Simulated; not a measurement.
```cif
data_sb2au
_symmetry_space_group_name_H-M 'Fm-3m'
_symmetry_Int_Tables_number 225
_cell_length_a 6.7744
_cell_length_b 6.7744
_cell_length_c 6.7744
_cell_angle_alpha 90.000
_cell_angle_beta 90.000
_cell_angle_gamma 90.000
_cell_volume 310.89
loop_
_atom_site_label
_atom_site_type_symbol
_atom_site_symmetry_multiplicity
_atom_site_Wyckoff_symbol
_atom_site_fract_x
_atom_site_fract_y
_atom_site_fract_z
_atom_site_occupancy
Sb1 Sb 8 c 0.25000 0.75000 0.75000 1
Au1 Au 4 a 0.00000 0.00000 0.00000 1
_calc_subject 'Sb2Au (Fm-3m): relaxing the cell for a phonon run'
_calc_method 'DFT PBEsol, scalar-relativistic, plane waves, PAW; PAW set soft_1'
_calc_program 'unnamed code'
_calc_settings_of_one_run 'cutoff 420 eV, 12×12×12 k-mesh, Methfessel-Paxton occupations, smearing width 0.2 eV, PAW set soft 1'
_calc_cost '3 runs, 25 s in all on 4 threads of Arm Neoverse V2, shared host (the runs of this entry)'
_calc_notes 'The runs are without spin polarisation, although the cell has an odd electron count. Spin-orbit coupling is left out, which can matter for the heavy elements here. The PAW files were made for PBE and serve the other functionals too.'
_calc_space_group_after_relaxation_within_0p01_a 'Fm-3m'
_calc_lattice_constant_a '6.774 Å'
_calc_lattice_constant_b '6.774 Å'
_calc_lattice_constant_c '6.774 Å'
_calc_volume_per_atom '25.9 Å³'
```

[Logs are printed without paths, hosts, clocks, repeated set-up lines and the standing remarks that a program may print on its own settings, such as how far it seeks lower states.]

[Hosts, paths, dates, database ids (printed as entryN), source tags and the programs' standing remarks are cut or masked in the printed files.]
